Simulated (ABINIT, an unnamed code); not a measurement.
# VCu3S4 (Sulvanite): one GW calculation in two programs, part 2 of 2

Aim: repeat a many-body step on VCu3S4 (Sulvanite) in a second program.

ABINIT 10.8.3 and the unnamed code; LDA and many-body steps on it, plane waves. Known limits of the many-body steps: not at the basis limit; no spin polarisation; d shell near the gap, gap tends to lie low; d states lean on the start; coarse k mesh.

So far. Step 3 (Screening, 2×2×2 mesh, 237 bands, screening to 141.5 eV): Local fields lower ε∞ by 22 %. On a Γ-centred mesh this coarse the value itself is usually too large, while a short band sum pulls it down. Step 4 (ABINIT, norm-conserving, Godby-Needs plasmon pole): The gap on the mesh goes from 0.98 eV to 2.21 eV, a correction of +1.23 eV.

In doubt: a PseudoDojo file used here is known to give poor structures and forces (steps 2, 3, 4, 5, 7), which bears on pressures, cells, forces and phonons; one-shot GW on d or f shells is unsure (step 6), so the values of those runs are not to be relied on.

## Step 5: unnamed code, norm-conserving, Godby-Needs plasmon pole

This step: unnamed code; G0W0 on LDA, plane waves, norm-conserving pseudopotentials.

G0W0 replaces the xc potential by the self-energy, built once from these orbitals. Only a window of levels is corrected, while the sums run over the empty bands that the input names.

Input file input.yaml:

```yaml
crystal:
  lattice:
    - [5.3912, 0.0, 0.0]
    - [0.0, 5.3912, 0.0]
    - [0.0, 0.0, 5.3912]
  atoms:
    - { symbol: V, position: [0.0, 0.0, 0.0] }
    - { symbol: Cu, position: [0.5, 0.0, 0.0] }
    - { symbol: Cu, position: [0.0, 0.5, 0.0] }
    - { symbol: Cu, position: [0.0, 0.0, 0.5] }
    - { symbol: S, position: [0.2372, 0.2372, 0.2372] }
    - { symbol: S, position: [0.2372, 0.7628, 0.7628] }
    - { symbol: S, position: [0.7628, 0.7628, 0.2372] }
    - { symbol: S, position: [0.7628, 0.2372, 0.7628] }
kpoints:
  mp_grid: { grid: [2, 2, 2] }
hamiltonian:
  xc: lda
  pseudopotentials: { kind: nc, accuracy: standard }
scf:
  occupations: { method: fixed }
gw:
  n_empty_bands: 190
  ecut_chi: 141.5
  qp_bands: [v2, c2]
  qp_kpoints: [[0.5, 0.5, 0.5], [0.5, 0.0, 0.0], [0.5, 0.5, 0.0], [0.0, 0.0, 0.0]]
  screening: { model: godby_needs }
  pair_densities: pseudo
  plasmon_pole_fit_frequency: 28.7603
basis:
  ecutwfc: 1034.03
```

On the command line:

```bash
> dft run input.yaml --threads 4 --pin off --max-ram 14745MiB --backend cpu --events-out ev --progress --plain --runs-dir out
```

Numbers of over 12 decimals in the logs are rounded to 6 here.

Output:

```text
Warning: basis.ecutwfc = 1034.03 eV is below the records' recommended 1251.723767 eV, and the density's cutoff is lower with it unless basis.ecutrho_ratio is high enough to keep the records' density cutoff: compare with a run at a higher cutoff
Engine: dft, aarch64-unknown-linux-gnu
Pseudopotentials: kind: nc
Pseudopotential: V, nc, valence charge 13, recommended cutoff 1142.878222 eV (normal), V.nc.paw (PseudoDojo's, or run here from an input of PseudoDojo's; its table is named by hamiltonian.pseudopotentials.accuracy)
Pseudopotential: Cu, nc, valence charge 19, recommended cutoff 1251.723767 eV (normal), Cu.nc.paw (PseudoDojo's, or run here from an input of PseudoDojo's; its table is named by hamiltonian.pseudopotentials.accuracy)
Pseudopotential: S, nc, valence charge 6, recommended cutoff 734.707429 eV (normal), S.nc.paw (PseudoDojo's, or run here from an input of PseudoDojo's; its table is named by hamiltonian.pseudopotentials.accuracy)
Functional definition: SPW92
  exchange = slater_x
  correlation = pw_c
Crystal: 8 atoms, lattice volume = 156.695 Å³
Basis set: ecut = 1034.03 eV, 11753 PW (Γ)
Bands: 57, of which v1, the nominal top of the filled ones, is band 47 counted from 1 (46 counted from 0)
Symmetry: 24 space group operations
Space group: P-43m (ITA 215), of the structure as read, at distance tolerance 5.4e-5 Å
k-points: 4 of 8
Non-local potential: V, projectors of the file, l = 0: 2, l = 1: 2, l = 2: 2
Non-local potential: Cu, projectors of the file, l = 0: 2, l = 1: 2, l = 2: 2
Non-local potential: S, projectors of the file, l = 0: 2, l = 1: 2, l = 2: 2
Initial density: superposition of atomic densities (chi_scale 0.1, normalization cell, long waves kept (reshape's long-wave potential 0.03 eV rms))
Initial wavefunctions: pseudopotential atomic-orbital guess
Functional: x = slater, c = lda
SCF iter   1: F=—  HF=-18690.197433 eV  |F-HF|=—  |Δ(HF+E_count)|=         —  Δρ=2.40e-1  dr2=1.49e2  ethr=3.10e-3  ⟨swp⟩=5.0  Hψ=964  notcnv=0  defer=26
preconditioner: auto → Resta (q_TF=auto, 2.506 Å⁻¹)  ε∞=10.2  [insulator: Δε(μ)=0.204 eV  Ē_g=7.709 eV  n_scr=32 (ndim 8)  ℏωp=23.4 eV  f_vac=0.111  ε∞_Penn≈10.2]
SCF iter   2: F=—  HF=-18706.549774 eV  |F-HF|=—  |Δ(HF+E_count)|=    1.64e1  Δρ=2.42e-1  dr2=9.67e1  ethr=3.10e-3  ⟨swp⟩=5.2  Hψ=727  notcnv=0  defer=25
SCF iter   3: F=—  HF=-18686.764213 eV  |F-HF|=—  |Δ(HF+E_count)|=    1.98e1  Δρ=1.27e-1  dr2=2.92e1  ethr=3.10e-3  ⟨swp⟩=4.0  Hψ=598  notcnv=0  defer=29
SCF iter   4: F=—  HF=-18686.267997 eV  |F-HF|=—  |Δ(HF+E_count)|=   4.96e-1  Δρ=1.80e-1  dr2=8.12e1  ethr=3.10e-3  ⟨swp⟩=4.8  Hψ=624  notcnv=0  defer=28  recentre
SCF iter   5: F=—  HF=-18682.095236 eV  |F-HF|=—  |Δ(HF+E_count)|=    4.17e0  Δρ=3.15e-2  dr2=2.13e0  ethr=3.10e-3  ⟨swp⟩=3.8  Hψ=484  notcnv=0  defer=26
SCF iter   6: F=—  HF=-18681.876339 eV  |F-HF|=—  |Δ(HF+E_count)|=   2.19e-1  Δρ=8.01e-3  dr2=1.14e-1  ethr=2.26e-3  ⟨swp⟩=2.0  Hψ=271  notcnv=0  defer=28
SCF iter   7: F=—  HF=-18681.855133 eV  |F-HF|=—  |Δ(HF+E_count)|=   2.12e-2  Δρ=2.85e-3  dr2=1.73e-2  ethr=1.21e-4  ⟨swp⟩=3.0  Hψ=427  notcnv=0  defer=32
SCF iter   8: F=—  HF=-18681.857418 eV  |F-HF|=—  |Δ(HF+E_count)|=   2.28e-3  Δρ=4.99e-3  dr2=5.73e-2  ethr=1.84e-5  ⟨swp⟩=4.0  Hψ=435  notcnv=0  defer=32  recentre
SCF iter   9: F=—  HF=-18681.853610 eV  |F-HF|=—  |Δ(HF+E_count)|=   3.81e-3  Δρ=1.50e-3  dr2=4.14e-3  ethr=1.84e-5  ⟨swp⟩=3.2  Hψ=396  notcnv=0  defer=31
SCF iter  10: F=—  HF=-18681.853075 eV  |F-HF|=—  |Δ(HF+E_count)|=   5.35e-4  Δρ=9.64e-4  dr2=1.57e-3  ethr=4.40e-6  ⟨swp⟩=2.5  Hψ=321  notcnv=0  defer=31
SCF iter  11: F=—  HF=-18681.852889 eV  |F-HF|=—  |Δ(HF+E_count)|=   1.86e-4  Δρ=2.12e-4  dr2=8.48e-5  ethr=1.68e-6  ⟨swp⟩=2.5  Hψ=371  notcnv=0  defer=31
SCF iter  12: F=—  HF=-18681.852882 eV  |F-HF|=—  |Δ(HF+E_count)|=   7.37e-6  Δρ=5.32e-5  dr2=5.40e-6  ethr=9.03e-8  ⟨swp⟩=2.8  Hψ=358  notcnv=0  defer=28
SCF iter  13: F=—  HF=-18681.852882 eV  |F-HF|=—  |Δ(HF+E_count)|=   1.30e-8  Δρ=3.05e-5  dr2=1.57e-6  ethr=5.75e-9  ⟨swp⟩=3.0  Hψ=395  notcnv=0  defer=28
SCF iter  14: F=—  HF=-18681.852882 eV  |F-HF|=—  |Δ(HF+E_count)|=   5.01e-9  Δρ=1.63e-5  dr2=2.45e-7  ethr=1.67e-9  ⟨swp⟩=2.5  Hψ=332  notcnv=0  defer=28
SCF iter  15: F=-18681.852882 eV  HF=-18681.852882 eV  |F-HF|=2.80e-9  |Δ(HF+E_count)|=   5.04e-8  Δρ=2.38e-6  dr2=1.24e-8  ethr=1.06e-10  ⟨swp⟩=17.2  Hψ=1170  notcnv=0
SCF 1 converged in 15 iterations: F = -18681.852882 eV  dr2 = 1.24e-8
NSCF: frozen V_eff on 4 k-points
G₀W₀ screening: q 1/4
[... further progress lines ...]
SCF converged after 15 iterations
Free energy (F): -18681.852882 eV
Harris-Foulkes:  -18681.852882 eV  (|F-HF|=2.80e-9)
Internal energy: -18681.852882 eV  (E = F + TS)
E sigma→0 (E₀):  -18681.852882 eV
Fermi energy:    7.135627 eV
--- Per-component energies (eV) ---
  E_band       = -1869.813476
  E_kinetic    = 8341.789345
  E_local      = -22382.512750  (includes V_loc(G=0)·N_el)
  E_nonlocal   = -2568.828538
  E_hartree    = 8668.930271
  E_xc         = -2532.547482
  E_vxc        = -2598.119608  (∫ρ·V_xc dr)
  E_ewald      = -8208.683728
  E_smearing   = -0.000000  (= −TS)
  E_closure    = 0.000000  (closes the sum)
  Σ components = -18681.852882   (vs F -18681.852882, Δ=0.00e0)
--- Band table (eV) ---
  k-point 0: bands = [... 43 lower, 5.6319, 6.4876, 6.4876, 6.4876, 8.2112, 8.2112, 8.9250, 8.9250, ... 6 higher]
  k-point 1: bands = [... 43 lower, 5.7675, 5.7850, 6.5489, 6.5489, 8.0957, 8.3690, 8.6547, 8.9098, ... 6 higher]
  k-point 2: bands = [... 43 lower, 5.4488, 6.1944, 6.1944, 6.9667, 8.3255, 8.5237, 8.7006, 9.0939, ... 6 higher]
  k-point 3: bands = [... 43 lower, 5.2197, 7.1356, 7.1356, 7.1356, 8.6480, 8.6480, 9.2492, 9.2492, ... 6 higher]
--- G₀W₀: ω_p = 28.7603 eV, 8 q-points, 190 empty bands' worth ---
  eigenvalues of the whole cell's RPA ε∞ on this k-mesh (on a slab, of 1 + 4πα/V) = 7.8369, 7.8369, 7.8369; static W/v taken at q = 0 is 0.127601
  GN-PPA: 1000584/2884165 pairs with Re ω̃² < 0 across q-mesh
  bands read: the sum over 237 bands ends inside a degenerate multiplet in 2 slots, whose members it reads at an even weight; the widest, k=0: bands 236 to 238 (counted from 1) at 2/3 each
    ik  band        ε_KS         Σx   Σc(E_QP)       V_xc       Z   E_QP_lin       E_QP  E_QP is
     0    46      6.4876   -29.5129     4.6139   -24.9805  0.7320     6.5690     6.5691  root
     0    47      6.4876   -29.5129     4.6139   -24.9805  0.7320     6.5690     6.5691  root
     0    48      8.2112   -17.0993    -4.7798   -23.0699  0.7243     9.4140     9.4019  root
     0    49      8.2112   -17.0993    -4.7798   -23.0699  0.7243     9.4140     9.4019  root
     1    46      6.5489   -28.0329     4.9122   -22.9301  0.7415     6.3580     6.3582  root
     1    47      6.5489   -28.0329     4.9122   -22.9301  0.7415     6.3580     6.3582  root
     1    48      8.0957   -16.2710    -4.1796   -21.4810  0.7359     9.1344     9.1262  root
     1    49      8.3690   -16.7904    -5.1867   -23.2132  0.7207     9.6193     9.6052  root
     2    46      6.1944   -28.1391     5.1715   -22.7645  0.7399     5.9910     5.9914  root
     2    47      6.9667   -26.0078     4.4471   -21.2806  0.7487     6.6860     6.6866  root
     2    48      8.3255   -16.6357    -4.8438   -22.6426  0.7256     9.5004     9.4886  root
     2    49      8.5237   -13.8536    -3.8956   -18.6927  0.7498     9.4737     9.4673  root
     3    46      7.1356   -26.7347     4.5248   -21.9472  0.7478     6.8724     6.8729  root
     3    47      7.1356   -26.7347     4.5248   -21.9472  0.7478     6.8724     6.8729  root
     3    48      8.6480   -15.0959    -4.2836   -20.2838  0.7353     9.5585     9.5523  root
     3    49      8.6480   -15.0959    -4.2836   -20.2838  0.7353     9.5585     9.5523  root
```

Run time: 30 s. Hardware: 4 threads of Arm Neoverse V2, shared host; peak memory 1.8 GiB; 2 min of CPU time.

This step gave:

```
G0W0 gap on the mesh           : 2.253 eV
starting gap on the mesh       : 0.9601 eV
Z at the valence top           : 0.7478
Z at the conduction bottom     : 0.7359
k of the valence top           : -0.5, -0.5, -0.5
k of the conduction bottom     : 0, 0, -0.5
gap by the linearised equation : 2.262 eV
```

Against G0W0 in ABINIT (2×2×2 mesh, 237 bands, screening to 141.5 eV, Godby-Needs plasmon pole), the gap moves by +0.038 eV.

## Step 6: unnamed code, PAW, contour deformation

This step: G0W0 on LDA, plane waves, PAW.

input.yaml, as its differences from that of step 5:

```diff
@@ -18,3 +18,2 @@
   xc: lda
-  pseudopotentials: { kind: nc, accuracy: standard }
 scf:
@@ -26,6 +25,2 @@
   qp_kpoints: [[0.5, 0.5, 0.5], [0.5, 0.0, 0.0], [0.5, 0.5, 0.0], [0.0, 0.0, 0.0]]
-  screening: { model: godby_needs }
-  pair_densities: pseudo
-  plasmon_pole_fit_frequency: 28.7603
-basis:
-  ecutwfc: 1034.03
+  screening: { model: contour_deformation }
```

Output:

```text
[...]
Crystal: 8 atoms, lattice volume = 156.695 Å³
Basis set: ecut = 420 eV, 3071 PW (Γ)
Bands: 57, of which v1, the nominal top of the filled ones, is band 47 counted from 1 (46 counted from 0)
Symmetry: 24 space group operations
[...]
k-points: 4 of 8
[...]
SCF iter   1: F=—  HF=-26010.477341 eV  |F-HF|=—  |Δ(HF+E_count)|=         —  Δρ=1.14e-2  dr2=1.49e-1  ethr=1.77e-3  ⟨swp⟩=4.2  Hψ=749  notcnv=0  defer=32
[...]
SCF iter  10: F=-26010.447809 eV  HF=-26010.447809 eV  |F-HF|=4.05e-8  |Δ(HF+E_count)|=   1.03e-8  Δρ=5.05e-6  dr2=4.92e-8  ethr=1.06e-10  ⟨swp⟩=10.8  Hψ=700  notcnv=0
SCF 1 converged in 10 iterations: F = -26010.447809 eV  dr2 = 4.92e-8
[...]
NSCF: frozen V_eff on 4 k-points
G₀W₀ screening: q 1/4
[... further progress lines ...]
SCF converged after 10 iterations
Free energy (F): -26010.447809 eV
[...]
Internal energy: -26010.447809 eV  (E = F + TS)
E sigma→0 (E₀):  -26010.447809 eV
Fermi energy:    6.954178 eV
[...]
--- Band table (eV) ---
  k-point 0: bands = [... 43 lower, 5.4525, 6.2975, 6.2975, 6.2975, 8.0300, 8.0300, 8.7520, 8.7520, ... 6 higher]
  k-point 1: bands = [... 43 lower, 5.5819, 5.5904, 6.3654, 6.3654, 7.9161, 8.1889, 8.4783, 8.7319, ... 6 higher]
  k-point 2: bands = [... 43 lower, 5.2569, 6.0111, 6.0111, 6.7886, 8.1463, 8.3450, 8.5216, 8.9154, ... 6 higher]
  k-point 3: bands = [... 43 lower, 5.0330, 6.9542, 6.9542, 6.9542, 8.4704, 8.4704, 9.0734, 9.0734, ... 6 higher]
--- G₀W₀: contour deformation, 7 samples at zero and on the imaginary axis and 1 off it, 8 q-points, 190 empty bands' worth ---
[...]
`?` marks the rows in doubt; gw_qp.tsv's column doubts and the gw_qp event give each row's grounds
[...]
0    46      6.2975   -33.8302     4.8455   -29.3037  0.6654     6.6135     6.6165  root
     0    47      6.2975   -33.8302     4.8455   -29.3037  0.6654     6.6135     6.6165  root
     0    48      8.0300   -19.6752    -5.2562   -26.2162  0.6602     9.4084     9.3148  root
     0    49      8.0300   -19.6752    -5.2562   -26.2162  0.6602     9.4084     9.3148  root
     1    46      6.3654   -32.3829     5.1943   -27.2572  0.6753     6.4338     6.4339  root
     1    47      6.3654   -32.3829     5.1943   -27.2572  0.6753     6.4338     6.4339  root
     1    48      7.9161   -18.8468    -4.5235   -24.5446  0.6768     9.1519     9.0903  root
     1    49      8.1889   -19.2743    -5.7498   -26.3321  0.6532     9.6097     9.4969  root ?
     2    46      6.0111   -32.3892     5.4835   -26.9639  0.6658     6.0692     6.0694  root
[...]
3    46      6.9542   -31.0912     4.7833   -26.3170  0.6912     6.9634     6.9634  root
     3    47      6.9542   -31.0912     4.7833   -26.3170  0.6912     6.9634     6.9634  root
     3    48      8.4704   -17.6778    -4.6860   -23.4432  0.6698     9.6093     9.5499  root
     3    49      8.4704   -17.6778    -4.6860   -23.4432  0.6698     9.6093     9.5499  root
```

Run time: 20 s. Hardware: 4 threads; peak memory 0.89 GiB; 78 s of CPU time.

Numbers from this step:

| Property | Result |
| --- | --- |
| G0W0 gap on the mesh | 2.127 eV |
| starting gap on the mesh | 0.9619 eV |
| Z at the valence top | 0.6912 |
| Z at the conduction bottom | 0.6768 |
| k of the valence top | -0.5, -0.5, -0.5 |
| k of the conduction bottom | 0, 0, -0.5 |
| gap by the linearised equation | 2.189 eV |

Against G0W0 in ABINIT (2×2×2 mesh, 237 bands, screening to 141.5 eV, Godby-Needs plasmon pole), the gap moves by −0.088 eV.

## Step 7: unnamed code, norm-conserving, contour deformation

This step: G0W0 on LDA, plane waves, norm-conserving pseudopotentials.

input.yaml, as its differences from that of step 6:

```diff
@@ -18,2 +18,3 @@
   xc: lda
+  pseudopotentials: { kind: nc, accuracy: standard }
 scf:
@@ -26 +27,4 @@
   screening: { model: contour_deformation }
+  pair_densities: pseudo
+basis:
+  ecutwfc: 1034.03
```

Output:

```text
[...]
Crystal: 8 atoms, lattice volume = 156.695 Å³
Basis set: ecut = 1034.03 eV, 11753 PW (Γ)
Bands: 57, of which v1, the nominal top of the filled ones, is band 47 counted from 1 (46 counted from 0)
Symmetry: 24 space group operations
[...]
k-points: 4 of 8
[...]
1    49      8.3690   -16.7904    -5.3581   -23.2132  0.6557     9.4925     9.4337  root
[...]
3    46      7.1356   -26.7347     4.4921   -21.9472  0.6952     6.8377     6.8403  root
     3    47      7.1356   -26.7347     4.4921   -21.9472  0.6952     6.8377     6.8403  root
     3    48      8.6480   -15.0959    -4.4132   -20.2838  0.6714     9.4489     9.4227  root
     3    49      8.6480   -15.0959    -4.4132   -20.2838  0.6714     9.4489     9.4227  root
[key lines of the parts left out:]
SCF converged after 15 iterations
Free energy (F): -18681.852882 eV
Fermi energy:    7.135627 eV
```

The job ended after 31 s (4 threads; peak memory 1.8 GiB).

This step gave:

- G0W0 gap on the mesh: 2.179 eV
- starting gap on the mesh: 0.9601 eV
- k of the valence top: -0.5, -0.5, -0.5
- k of the conduction bottom: 0, 0, -0.5
- gap by the linearised equation: 2.214 eV

Against G0W0 in the unnamed code (2×2×2 mesh, 237 bands, screening to 141.5 eV, contour deformation), the gap moves by +0.052 eV.

## Step 8: Side by side

Times are wall times on the hardware named with each run, good to a factor of about two. A run's time includes the screening step that it read.

| run | mesh | bands | screening cutoff (eV) | DFT gap (eV) | gap on the mesh (eV) | direct (eV) | ε∞ used | time |
| --- | --- | --- | --- | --- | --- | --- | --- | --- |
| ABINIT, norm-conserving, Godby-Needs plasmon pole | 2×2×2 | 237 | 141.5 | 0.984 | 2.215 | 2.628 | 7.78 | - |
| unnamed code, norm-conserving, Godby-Needs plasmon pole | 2×2×2 | 237 | 141.5 | 0.960 | 2.253 | - | 7.84 | 30 s |
| unnamed code, PAW, contour deformation | 2×2×2 | 237 | 141.5 | 0.962 | 2.127 | - | 7.81 | 20 s |
| unnamed code, norm-conserving, contour deformation | 2×2×2 | 237 | 141.5 | 0.960 | 2.179 | - | 7.84 | 31 s |

## Step 9: Outcome

```
ABINIT, norm-conserving, Godby-Needs plasmon pole : 2.215 eV
unnamed code, norm-conserving, Godby-Needs plasmon pole : 2.253 eV
unnamed code, PAW, contour deformation                  : 2.127 eV
unnamed code, norm-conserving, contour deformation      : 2.179 eV
known limits                                      : not at the basis limit; no spin polarisation; d shell near the gap, gap tends to lie low; d states lean on the start; coarse k mesh
```

In words: unnamed code, norm-conserving, Godby-Needs plasmon pole lies +0.038 eV from ABINIT, norm-conserving, Godby-Needs plasmon pole; the starts differ by −0.024 eV and the shifts by +0.062 eV. The unnamed code solves the quasiparticle equation for its root while ABINIT linearises it; linearised, the unnamed code gives 2.262 eV, +0.047 eV from ABINIT. The unnamed code, PAW, contour deformation lies −0.088 eV from ABINIT, norm-conserving, Godby-Needs plasmon pole; the starts differ by −0.022 eV and the shifts by −0.066 eV. The unnamed code solves the quasiparticle equation for its root while ABINIT linearises it; linearised, the unnamed code gives 2.188 eV, −0.027 eV from ABINIT. The unnamed code, norm-conserving, contour deformation lies −0.036 eV from ABINIT, norm-conserving, Godby-Needs plasmon pole; the starts differ by −0.024 eV and the shifts by −0.013 eV. The unnamed code solves the quasiparticle equation for its root while ABINIT linearises it; linearised, the unnamed code gives 2.214 eV, −0.001 eV from ABINIT. Rows with PAW differ in potentials and in the treatment of core-valence exchange; only pairs with norm-conserving files and the same frequency model test the programs themselves. The unnamed code builds its density on the GW mesh itself and its time holds the whole chain; ABINIT read a density from a denser mesh. Bands and cutoff are finite, so the gap is not at the basis limit. The miss can reach some tenths of an eV and take either sign; the mesh is an error of its own. The 2×2×2 mesh is coarse for this cell (its supercell is 11 Å along the shortest edge). The RPA ε∞ on it, from the LDA start, is 7.84; such meshes misread the long-range screening, most where the gap is narrow. The runs have no spin polarisation. For a closed low-spin shell that is the natural state; where a d or f shell is open it is a constraint, and the gap is then not the crystal's own. A d shell, filled or nearly so, lies near the gap. One-shot GW converges very slowly in bands there, not always from below, and on a semilocal start the gap tends to come out low; starts rich in exact exchange can overshoot instead. With d states at the gap, one-shot GW leans hard on its start.

[Paths, hosts, dates, memory and timing lines, banners, echoed tables and standing remarks are left out of the program output.]

[Logs are printed without paths, hosts, clocks, repeated set-up lines and the standing remarks that a program may print on its own settings, such as how far it seeks lower states.]

[Runs of the session that timed out or met a known fault of the program may be left out.]

[Hosts, paths, dates, database ids (printed as entryN), source tags and the programs' standing remarks are cut or masked in the printed files.]

[G0W0 gaps are taken among the corrected bands and points alone; a level outside them can change the order at an edge.]

[Where the unnamed code stands beside ABINIT at settings called matched, ABINIT's density can come from a denser mesh and the files from another edition; pairs whose starting gaps differed by over 0.03 eV were left out, so agreement reads better than it is.]
